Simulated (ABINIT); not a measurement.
Ca2Si (Fm-3m), treated twice.

It takes space group Fm-3m (No. 225, cubic). Conventional cell: a = 7.170 Å, b = 7.170 Å, c = 7.170 Å, α = 90.00°, β = 90.00°, γ = 90.00°. Ca has 4 Si at 3.10 Å nearest. Nearest to Si lie 8 Ca at 3.10 Å. Farther neighbours are not listed.

```cif
data_structure
_symmetry_space_group_name_H-M 'P 1'
_symmetry_Int_Tables_number 1
_cell_length_a 5.0703
_cell_length_b 5.0703
_cell_length_c 5.0703
_cell_angle_alpha 60.000
_cell_angle_beta 60.000
_cell_angle_gamma 60.000
_cell_volume 92.17
loop_
_atom_site_label
_atom_site_type_symbol
_atom_site_fract_x
_atom_site_fract_y
_atom_site_fract_z
_atom_site_occupancy
Ca1 Ca 0.75000 0.75000 0.75000 1
Ca2 Ca 0.25000 0.25000 0.25000 1
Si3 Si 0.00000 0.00000 0.00000 1
```

The cell and positions are those that the Materials Project relaxed with its own functionals (PBE, PBE+U or r2SCAN), kept fixed.

The first (ABINIT, G0W0 on LDA, norm-conserving files, 2×2×2 mesh, 49 bands, screening to 87.1 eV, Godby-Needs plasmon pole) moved the gap on the mesh from 0.51 eV to 1.03 eV.

**Question.** What gap does the second give (ABINIT, QSGW on LDA, norm-conserving files, 2×2×2 mesh, 49 bands, screening to 87.1 eV, Godby-Needs plasmon pole, carried to self-consistency)?

1.04 eV, that is +0.01 eV from the first. Updating levels and orbitals weakens the screening, and without vertex terms the gap overshoots.

The 2×2×2 mesh is coarse for this cell, which bears on the long-range parts of exchange and screening.

The RPA ε∞ on this mesh reaches over 25; with a narrow direct gap a coarse mesh can overstate it, and the correction is then too small.

Measured cost of this study's runs, whether or not they are used above (ABINIT, LDA, Ca2Si, 3 atoms, cutoff 30 Ha), all on 4 MPI ranks of Arm Neoverse V1, shared host:

| run | k-mesh | bands | screening cutoff | frequencies | runs | wall time |
| --- | --- | --- | --- | --- | --- | --- |
| SCF | 6×6×6 | – | – | – | 1 | 16 s |
| states at fixed density | 2×2×2 | 53 | – | – | 1 | 9 s |
| screening | 2×2×2 | 49 | 3.2 Ha | plasmon pole | 1 | 3.7 s |
| G0W0 self-energy | 2×2×2 | 49 | 3.2 Ha | plasmon pole | 1 | 3.7 s |
| QSGW self-energy, one cycle | 2×2×2 | 49 | 3.2 Ha | plasmon pole | 5 | 7.3 to 8.6 s each |
| screening, one cycle | 2×2×2 | 49 | 3.2 Ha | plasmon pole | 8 | 2.8 to 4 s each |

Each time is that of one step. Some steps read the files of earlier runs, which need not all be listed here.

[Paths, hosts, dates, memory and timing lines, banners, echoed tables and standing remarks are left out of the program output.]

[Logs are printed without paths, hosts, clocks, repeated set-up lines and the standing remarks that a program may print on its own settings, such as how far it seeks lower states.]

[Runs of the session that timed out or met a known fault of the program may be left out.]

[Hosts, paths, dates, database ids (printed as entryN), source tags and the programs' standing remarks are cut or masked in the printed files.]

[G0W0 gaps are taken among the corrected bands and points alone; a level outside them can change the order at an edge.]

[Where the unnamed code stands beside ABINIT at settings called matched, ABINIT's density can come from a denser mesh and the files from another edition; pairs whose starting gaps differed by over 0.03 eV were left out, so agreement reads better than it is.]
